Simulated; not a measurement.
All by the program, PBE, independent particles, with spin-orbit coupling, without spin polarisation; meshes and broadenings differ.

Problem. Order these by electronic dielectric constant ε∞ (mean of the axes), highest first.
A. As2Pt (Pa-3), 17.7 Å³ an atom
B. AlP (F-43m), 20.2 Å³ an atom
C. AlAs (F-43m), 22.7 Å³ an atom
D. GaAs (F-43m), 22.6 Å³ an atom

Solution. A (25.38), D (14.30), C (9.88), B (8.71).

For reference: AlAs, least direct gap 1.96 eV, ε∞ = 9.88 along the first axis, strongest peak along the first axis at 4.24 eV; As2Pt, least direct gap 0.98 eV, ε∞ = 25.38 along the first axis, strongest peak along the first axis at 2.78 eV; AlP, least direct gap 3.33 eV, ε∞ = 8.71 along the first axis, strongest peak along the first axis at 4.52 eV; GaAs, least direct gap 0.41 eV, ε∞ = 14.30 along the first axis, strongest peak along the first axis at 4.24 eV.

Wall times in the study that this comes from, which may hold more runs than are used here (cutoff 420 eV), on shared hosts:

| run | level | formula | atoms | k-mesh | dense mesh | hardware | wall time |
| --- | --- | --- | --- | --- | --- | --- | --- |
| SCF and bands | PBE | AlAs | 2 | 7×7×7 | – | 4 threads of Arm Neoverse V1 | 1.2 s |
| SCF and optical response | PBE, spin-orbit | AlAs | 2 | 7×7×7 | 10×10×10 | 4 threads of Arm Neoverse V1 | 58 s |
| SCF and bands | PBE | As2Pt | 12 | 4×4×4 | – | 8 threads of Arm Neoverse V1 | 7.8 s |
| SCF and optical response | PBE, spin-orbit | As2Pt | 12 | 4×4×4 | 4×4×4 | 8 threads of Arm Neoverse V1 | 20 min |
| SCF and bands | PBE | AlP | 2 | 7×7×7 | – | 2 threads of Arm Neoverse V1 | 1.4 s |
| SCF and optical response | PBE, spin-orbit | AlP | 2 | 7×7×7 | 10×10×10 | 2 threads of Arm Neoverse V1 | 47 s |
| SCF and bands | PBE | GaAs | 2 | 7×7×7 | – | 4 threads of Intel Xeon Platinum 8488C (Sapphire Rapids) | 2.3 s |
| SCF and optical response | PBE, spin-orbit | GaAs | 2 | 7×7×7 | 8×8×8 | 4 threads of Intel Xeon Platinum 8488C (Sapphire Rapids) | 30 s |
